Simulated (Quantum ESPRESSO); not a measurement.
# CaSe (Fm-3m): a volume series of phonon spectra, part 5 of 8

Which modes of CaSe drive its thermal expansion?

Measurements to reproduce:
- heat capacity C_P per formula unit 48.1 J/mol/K near room temperature (given in “High-Throughput Prediction of Finite-Temperature Properties using the Quasi-Harmonic Approximation”, 2016, arXiv:1603.06924)

Quantum ESPRESSO 7.5; DFT LDA, scalar-relativistic, plane waves, GBRV ultrasoft pseudopotentials.

So far. Step 4 (Self-consistent run): On a basis chosen for the relaxed cell the pressure is -0.005 GPa, small enough for phonons. Step 5 (Born charges and dielectric tensor): The Born charges sum to zero within 0.0080 e; the rest is removed before use. Acoustic frequencies in this log differ from zero by the error of the sum rule, which ph.x does not impose.

The database entry behind the starting cell differs from later determinations by our own check (0.1 to 0.3 % short, probably kX units), so it need not match the best structure at ambient conditions.

## Step 6: Forces on a displaced cell

One atom (for the harmonic constants) or a pair of atoms (for the cubic ones) is moved by a few hundredths of an ångström; the forces on all atoms give a column of force constants. The threshold is tight because the forces are small.

System of this step: CaSe. It takes space group Imm2 (No. 44, orthorhombic). The conventional cell has a = 8.190 Å, b = 11.583 Å, c = 8.190 Å, α = 90.00°, β = 90.00°, γ = 90.00°. Nearest to Ca lie 6 Se at 2.88 to 2.91 Å. Nearest to Ca lie 6 Se at 2.90 Å. Ca has 6 Se at 2.90 Å nearest. Nearest to Se lie 6 Ca at 2.90 Å. Farther neighbours and most contacts between anions are not listed.

disp-00001.in

```
 &control
    calculation='scf',
    prefix='x',
    outdir='./tmp',
    pseudo_dir='./pseudo',
    tprnfor=.true.,
    disk_io='none',
 /
 &system
    ibrav=0,
    nat=16,
    ntyp=2,
    ecutwfc=40.0,
    ecutrho=240.0,
    occupations='fixed',
    nbnd=66,
 /
 &electrons
    conv_thr=1.0d-11,
    mixing_beta=0.7,
    electron_maxstep=100,
 /
ATOMIC_SPECIES
 Ca     40.0780  Ca.upf
 Se     78.9710  Se.upf
CELL_PARAMETERS angstrom
     0.000000000    5.791293150    5.791293150
     5.791293150    0.000000000    5.791293150
     5.791293150    5.791293150    0.000000000
ATOMIC_POSITIONS crystal
 Ca     0.002441965   0.000000000   0.000000000
 Ca     0.500000000   0.000000000   0.000000000
 Ca     0.000000000   0.500000000   0.000000000
 Ca     0.500000000   0.500000000   0.000000000
 Ca     0.000000000   0.000000000   0.500000000
 Ca     0.500000000   0.000000000   0.500000000
 Ca     0.000000000   0.500000000   0.500000000
 Ca     0.500000000   0.500000000   0.500000000
 Se     0.250000000   0.250000000   0.250000000
 Se     0.750000000   0.250000000   0.250000000
 Se     0.250000000   0.750000000   0.250000000
 Se     0.750000000   0.750000000   0.250000000
 Se     0.250000000   0.250000000   0.750000000
 Se     0.750000000   0.250000000   0.750000000
 Se     0.250000000   0.750000000   0.750000000
 Se     0.750000000   0.750000000   0.750000000
K_POINTS automatic
 3 3 3 0 0 0
```

Launch:

```console
$ OMP_NUM_THREADS=1 mpirun -n 4 pw.x -nk 4 -in disp-00001.in > disp-00001.out
```

Log:

```text
[banner, memory and clock lines left out]
Program PWSCF v.7.5

     Message from routine setup:
     using ibrav=0 with symmetry is DISCOURAGED, use correct ibrav instead

     G-vector sticks info

     bravais-lattice index     =            0
     lattice parameter (alat)  =      15.4771  a.u.
     unit-cell volume          =    2621.5204 (a.u.)^3
     number of atoms/cell      =           16
     number of atomic types    =            2
     number of electrons       =       128.00
     number of Kohn-Sham states=           66
     kinetic-energy cutoff     =      40.0000  Ry
     charge density cutoff     =     240.0000  Ry
     scf convergence threshold =      1.0E-11
     mixing beta               =       0.7000
     number of iterations used =            8  plain     mixing
     Exchange-correlation= SLA  PZ   NOGX NOGC
                           (   1   1   0   0   0   0   0)

     celldm(1)=  15.477094  celldm(2)=   0.000000  celldm(3)=   0.000000
     celldm(4)=   0.000000  celldm(5)=   0.000000  celldm(6)=   0.000000

     crystal axes: (cart. coord. in units of alat)
               a(1) = (   0.000000   0.707107   0.707107 )
               a(2) = (   0.707107   0.000000   0.707107 )
               a(3) = (   0.707107   0.707107   0.000000 )

     reciprocal axes: (cart. coord. in units 2 pi/alat)
               b(1) = ( -0.707107  0.707107  0.707107 )
               b(2) = (  0.707107 -0.707107  0.707107 )
               b(3) = (  0.707107  0.707107 -0.707107 )

     PseudoPot. # 1 for Ca read from file:
     ./pseudo/Ca.upf
     Pseudo is Ultrasoft + core correction, Zval = 10.0
     Using radial grid of  845 points,  6 beta functions with:
                l(1) =   0
                l(2) =   0
                l(3) =   1
                l(4) =   1
                l(5) =   2
                l(6) =   2
     Q(r) pseudized with  8 coefficients,  rinner =    1.500   1.500   1.500
                                                       1.500   1.500

     PseudoPot. # 2 for Se read from file:
     ./pseudo/Se.upf
     Pseudo is Ultrasoft + core correction, Zval =  6.0
     Using radial grid of  877 points,  6 beta functions with:
                l(1) =   0
                l(2) =   0
                l(3) =   1
                l(4) =   1
                l(5) =   2
                l(6) =   2
     Q(r) pseudized with  8 coefficients,  rinner =    1.300   1.300   1.300
                                                       1.300   1.300

     atomic species   valence    mass     pseudopotential
     Ca               10.00    40.07800     Ca( 1.00)
     Se                6.00    78.97100     Se( 1.00)

      4 Sym. Ops. (no inversion) found

   Cartesian axes

     site n.     atom                  positions (alat units)
         1        Ca     tau(   1) = (   0.0000000   0.0017267   0.0017267  )
         2        Ca     tau(   2) = (   0.0000000   0.3535534   0.3535534  )
         3        Ca     tau(   3) = (   0.3535534   0.0000000   0.3535534  )
         4        Ca     tau(   4) = (   0.3535534   0.3535534   0.7071068  )
         5        Ca     tau(   5) = (   0.3535534   0.3535534   0.0000000  )
         6        Ca     tau(   6) = (   0.3535534   0.7071068   0.3535534  )
         7        Ca     tau(   7) = (   0.7071068   0.3535534   0.3535534  )
         8        Ca     tau(   8) = (   0.7071068   0.7071068   0.7071068  )
         9        Se     tau(   9) = (   0.3535534   0.3535534   0.3535534  )
        10        Se     tau(  10) = (   0.3535534   0.7071068   0.7071068  )
        11        Se     tau(  11) = (   0.7071068   0.3535534   0.7071068  )
        12        Se     tau(  12) = (   0.7071068   0.7071068   1.0606602  )
        13        Se     tau(  13) = (   0.7071068   0.7071068   0.3535534  )
        14        Se     tau(  14) = (   0.7071068   1.0606602   0.7071068  )
        15        Se     tau(  15) = (   1.0606602   0.7071068   0.7071068  )
        16        Se     tau(  16) = (   1.0606602   1.0606602   1.0606602  )

     number of k points=     8
                       cart. coord. in units 2pi/alat
        k(    1) = (   0.0000000   0.0000000   0.0000000), wk =   0.0740741
        k(    2) = (   0.2357023   0.2357023  -0.2357023), wk =   0.2962963
        k(    3) = (   0.4714045   0.0000000  -0.0000000), wk =   0.1481481
        k(    4) = (  -0.0000000  -0.4714045   0.4714045), wk =   0.1481481
        k(    5) = (   0.2357023   0.2357023   0.2357023), wk =   0.2962963
        k(    6) = (  -0.0000000   0.4714045   0.0000000), wk =   0.2962963
        k(    7) = (  -0.4714045  -0.0000000  -0.4714045), wk =   0.5925926
        k(    8) = (   0.0000000   0.4714045   0.4714045), wk =   0.1481481

     Dense  grid:   164337 G-vectors     FFT dimensions: (  80,  80,  80)

     Smooth grid:    89625 G-vectors     FFT dimensions: (  64,  64,  64)

     Initial potential from superposition of free atoms

     starting charge     127.9617, renormalised to     128.0000
     Starting wfcs are  112 randomized atomic wfcs

     per-process dynamical memory:   167.6 Mb

     Self-consistent Calculation

     iteration #  1     ecut=    40.00 Ry     beta= 0.70
     Davidson diagonalization with overlap
     ethr =  1.00E-02,  avg # of iterations =  2.0

     Threshold (ethr) on eigenvalues was too large:
     Diagonalizing with lowered threshold

     Davidson diagonalization with overlap
     ethr =  2.80E-04,  avg # of iterations =  2.0

     total energy              =    -947.16614484 Ry
     estimated scf accuracy    <       0.31979064 Ry

     iteration #  2     ecut=    40.00 Ry     beta= 0.70
     Davidson diagonalization with overlap
     ethr =  2.50E-04,  avg # of iterations =  3.1

     total energy              =    -947.23659071 Ry
     estimated scf accuracy    <       0.06249897 Ry

     iteration #  3     ecut=    40.00 Ry     beta= 0.70
     Davidson diagonalization with overlap
     ethr =  4.88E-05,  avg # of iterations =  3.5

     total energy              =    -947.24978075 Ry
     estimated scf accuracy    <       0.00150457 Ry

     iteration #  4     ecut=    40.00 Ry     beta= 0.70
     Davidson diagonalization with overlap
     ethr =  1.18E-06,  avg # of iterations =  4.4

     total energy              =    -947.25011010 Ry
     estimated scf accuracy    <       0.00066417 Ry

     iteration #  5     ecut=    40.00 Ry     beta= 0.70
     Davidson diagonalization with overlap
     ethr =  5.19E-07,  avg # of iterations =  4.4

     total energy              =    -947.25026440 Ry
     estimated scf accuracy    <       0.00000588 Ry

     iteration #  6     ecut=    40.00 Ry     beta= 0.70
     Davidson diagonalization with overlap
     ethr =  4.60E-09,  avg # of iterations = 14.5

     total energy              =    -947.25029854 Ry
     estimated scf accuracy    <       0.00000548 Ry

     iteration #  7     ecut=    40.00 Ry     beta= 0.70
     Davidson diagonalization with overlap
     ethr =  4.28E-09,  avg # of iterations =  2.1

     total energy              =    -947.25029933 Ry
     estimated scf accuracy    <       0.00000017 Ry

     iteration #  8     ecut=    40.00 Ry     beta= 0.70
     Davidson diagonalization with overlap
     ethr =  1.37E-10,  avg # of iterations =  6.2

     total energy              =    -947.25029952 Ry
     estimated scf accuracy    <       0.00000003 Ry

     iteration #  9     ecut=    40.00 Ry     beta= 0.70
     Davidson diagonalization with overlap
     ethr =  2.67E-11,  avg # of iterations =  2.2

     total energy              =    -947.25029952 Ry
     estimated scf accuracy    <          1.7E-09 Ry

     iteration # 10     ecut=    40.00 Ry     beta= 0.70
     Davidson diagonalization with overlap
     ethr =  1.30E-12,  avg # of iterations =  9.2

     total energy              =    -947.25029952 Ry
     estimated scf accuracy    <          4.6E-10 Ry

     iteration # 11     ecut=    40.00 Ry     beta= 0.70
     Davidson diagonalization with overlap
     ethr =  3.60E-13,  avg # of iterations =  2.0

     total energy              =    -947.25029952 Ry
     estimated scf accuracy    <          6.5E-11 Ry

     iteration # 12     ecut=    40.00 Ry     beta= 0.70
     Davidson diagonalization with overlap
     ethr =  1.00E-13,  avg # of iterations =  2.9

     End of self-consistent calculation

          k = 0.0000 0.0000 0.0000 ( 11191 PWs)   bands (ev):

   -32.7411 -32.7308 -32.7307 -32.7307 -32.7306 -32.7274 -32.7274 -32.7272
   -14.1517 -14.1517 -14.1517 -14.1516 -14.1028 -14.1028 -14.1028 -14.0333
   -14.0333 -14.0333 -14.0333 -14.0332 -14.0332 -13.9977 -13.9977 -13.9977
   -13.9977 -13.9977 -13.9977 -13.9976 -13.9976 -13.9874 -13.9874 -13.9874
    -5.6524  -5.0042  -5.0037  -5.0032  -4.8200  -4.8199  -4.8195  -4.8191
     2.8516   2.8516   2.8517   2.8517   3.7340   3.7340   3.7341   5.0763
     5.0766   5.0768   5.0769   5.0769   5.0770   5.0770   5.0770   5.4402
     5.4402   5.4403   5.4404   5.4405   5.4407   6.4432   6.4432   6.4433
     8.1475   8.1476

          k = 0.2357 0.2357-0.2357 ( 11201 PWs)   bands (ev):

   -32.7385 -32.7333 -32.7299 -32.7299 -32.7298 -32.7282 -32.7282 -32.7281
   -14.1288 -14.1287 -14.1287 -14.1118 -14.0969 -14.0968 -14.0967 -14.0435
   -14.0431 -14.0427 -14.0297 -14.0244 -14.0244 -14.0244 -14.0180 -14.0178
   -14.0174 -14.0067 -14.0066 -14.0066 -13.9951 -13.9951 -13.9900 -13.9900
    -5.4625  -5.0499  -4.9597  -4.9588  -4.9588  -4.8673  -4.8664  -4.8663
     3.2157   3.2158   3.2161   3.5110   3.7496   3.7496   3.7498   4.7990
     4.7998   4.8030   4.8306   4.8337   4.8343   5.1406   5.1599   5.1604
     5.1605   5.3277   5.3325   5.3411   5.3440   5.3486   5.9873   5.9873
     8.9522   8.9550

          k = 0.4714 0.0000-0.0000 ( 11206 PWs)   bands (ev):

[...]
8.4936   9.3633

          k =-0.0000-0.4714 0.4714 ( 11192 PWs)   bands (ev):

[...]
9.4873   9.4874

          k = 0.2357 0.2357 0.2357 ( 11201 PWs)   bands (ev):

[...]
8.9532   8.9550

          k =-0.0000 0.4714 0.0000 ( 11206 PWs)   bands (ev):

[...]
8.4936   9.3633

          k =-0.4714-0.0000-0.4714 ( 11192 PWs)   bands (ev):

[...]
9.4847   9.4900

          k = 0.0000 0.4714 0.4714 ( 11192 PWs)   bands (ev):

   -32.7350 -32.7333 -32.7333 -32.7299 -32.7298 -32.7282 -32.7282 -32.7281
   -14.1003 -14.1002 -14.0970 -14.0969 -14.0900 -14.0825 -14.0824 -14.0694
   -14.0682 -14.0505 -14.0505 -14.0376 -14.0375 -14.0211 -14.0211 -14.0126
   -14.0118 -14.0117 -14.0116 -14.0071 -14.0071 -14.0056 -14.0055 -13.9895
    -5.2204  -5.1335  -5.1329  -4.9601  -4.9582  -4.8689  -4.8686  -4.8671
     3.6422   3.6452   3.6850   3.6880   3.7820   3.8865   3.8871   4.1911
     4.2089   4.4562   4.4562   4.9101   4.9123   4.9567   4.9589   5.1169
     5.1169   5.1291   5.3340   5.3342   5.4952   5.5064   5.5676   5.5706
     9.4872   9.4874

     highest occupied, lowest unoccupied level (ev):     6.4433    8.1475

!    total energy              =    -947.25029952 Ry
     estimated scf accuracy    <          1.7E-12 Ry

     The total energy is the sum of the following terms:
     one-electron contribution =    -216.60783577 Ry
     hartree contribution      =     150.38026975 Ry
     xc contribution           =    -329.62770317 Ry
     ewald contribution        =    -551.39503033 Ry

     convergence has been achieved in  12 iterations

     Forces acting on atoms (cartesian axes, Ry/au):

     atom    1 type  1   force =     0.00000000   -0.00288135   -0.00288135
     atom    2 type  1   force =     0.00000000    0.00069918    0.00069918
     atom    3 type  1   force =     0.00056811   -0.00001760    0.00013101
     atom    4 type  1   force =    -0.00056811    0.00013101   -0.00001760
     atom    5 type  1   force =     0.00056811    0.00013101   -0.00001760
     atom    6 type  1   force =    -0.00056811   -0.00001760    0.00013101
     atom    7 type  1   force =    -0.00000000   -0.00043689   -0.00043689
     atom    8 type  1   force =     0.00000000    0.00042225    0.00042225
     atom    9 type  2   force =     0.00000005    0.00000756    0.00000756
     atom   10 type  2   force =    -0.00000585    0.00006984    0.00006984
     atom   11 type  2   force =    -0.00000000    0.00087089    0.00006745
     atom   12 type  2   force =     0.00000000    0.00007184    0.00080501
     atom   13 type  2   force =     0.00000000    0.00006745    0.00087089
     atom   14 type  2   force =    -0.00000000    0.00080501    0.00007184
     atom   15 type  2   force =     0.00000585    0.00006984    0.00006984
     atom   16 type  2   force =    -0.00000005    0.00000756    0.00000756

     Total force =     0.004747     Total SCF correction =     0.000003
     Message from routine punch:
     Nothing written, as per user request (disk_io='none')
```

It took 89 s on 4 MPI ranks of Arm Neoverse V1, shared host.

Numbers from this step:

```yaml
gap_on_the_k_mesh: 1.704 eV
```

Force by atom:

| atom | x (eV/Å) | y (eV/Å) | z (eV/Å) | size |
| --- | --- | --- | --- | --- |
| Ca1 | 0.000 | -0.074 | -0.074 | 0.105 |
| Ca2 | 0.000 | 0.018 | 0.018 | 0.025 |
| Ca3 | 0.015 | 0.000 | 0.003 | 0.015 |
| Ca4 | -0.015 | 0.003 | 0.000 | 0.015 |
| Ca5 | 0.015 | 0.003 | 0.000 | 0.015 |
| Ca6 | -0.015 | 0.000 | 0.003 | 0.015 |
| Ca7 | 0.000 | -0.011 | -0.011 | 0.016 |
| Ca8 | 0.000 | 0.011 | 0.011 | 0.015 |
| Se9 | 0.000 | 0.000 | 0.000 | 0.000 |
| Se10 | 0.000 | 0.002 | 0.002 | 0.003 |
| Se11 | 0.000 | 0.022 | 0.002 | 0.022 |
| Se12 | 0.000 | 0.002 | 0.021 | 0.021 |
| Se13 | 0.000 | 0.002 | 0.022 | 0.022 |
| Se14 | 0.000 | 0.021 | 0.002 | 0.021 |
| Se15 | 0.000 | 0.002 | 0.002 | 0.003 |
| Se16 | 0.000 | 0.000 | 0.000 | 0.000 |

At this level the gap is 1.70 eV on the k-mesh of the self-consistent run, which can miss the band edges.

## Step 7: Forces on a displaced cell

One atom (for the harmonic constants) or a pair of atoms (for the cubic ones) is moved by a few hundredths of an ångström; the forces on all atoms give a column of force constants. The threshold is tight because the forces are small.

disp-00002.in, as its differences from disp-00001.in of step 6:

```diff
@@ -30,3 +30,3 @@
 ATOMIC_POSITIONS crystal
- Ca     0.002441965   0.000000000   0.000000000
+ Ca     0.000000000   0.000000000   0.000000000
  Ca     0.500000000   0.000000000   0.000000000
@@ -38,3 +38,3 @@
  Ca     0.500000000   0.500000000   0.500000000
- Se     0.250000000   0.250000000   0.250000000
+ Se     0.252441965   0.250000000   0.250000000
  Se     0.750000000   0.250000000   0.250000000
```

Launch:

```console
$ OMP_NUM_THREADS=1 mpirun -n 4 pw.x -nk 4 -in disp-00002.in > disp-00002.out
```

Log:

```text
[banner, memory and clock lines left out]
Program PWSCF v.7.5

     Message from routine setup:
     using ibrav=0 with symmetry is DISCOURAGED, use correct ibrav instead

     G-vector sticks info

     bravais-lattice index     =            0
     lattice parameter (alat)  =      15.4771  a.u.
     unit-cell volume          =    2621.5204 (a.u.)^3
     number of atoms/cell      =           16
     number of atomic types    =            2
     number of electrons       =       128.00
[...]
atom    1 type  1   force =     0.00000085    0.00000781    0.00000781
     atom    2 type  1   force =     0.00000228    0.00006997    0.00006997
     atom    3 type  1   force =    -0.00000000    0.00080361    0.00007328
[...]
atom   15 type  2   force =     0.00000000   -0.00007369   -0.00007369
     atom   16 type  2   force =    -0.00000000    0.00022794    0.00022794

     Total force =     0.004536     Total SCF correction =     0.000005
     Message from routine punch:
     Nothing written, as per user request (disk_io='none')
[key lines of the parts left out:]
!    total energy              =    -947.25030216 Ry
convergence has been achieved in  13 iterations
```

The job ended after 95 s (4 MPI ranks; 6.4 min of CPU time).

(Continued in part 6 of 8.)

[Logs are printed without paths, hosts, clocks, repeated set-up lines and the standing remarks that a program may print on its own settings, such as how far it seeks lower states.]

[Hosts, paths, dates, database ids (printed as entryN), source tags and the programs' standing remarks are cut or masked in the printed files.]

[A step with changed settings may run another functional than the one named; its input shows which.]

[Of the runs on displaced cells, only some may be shown.]
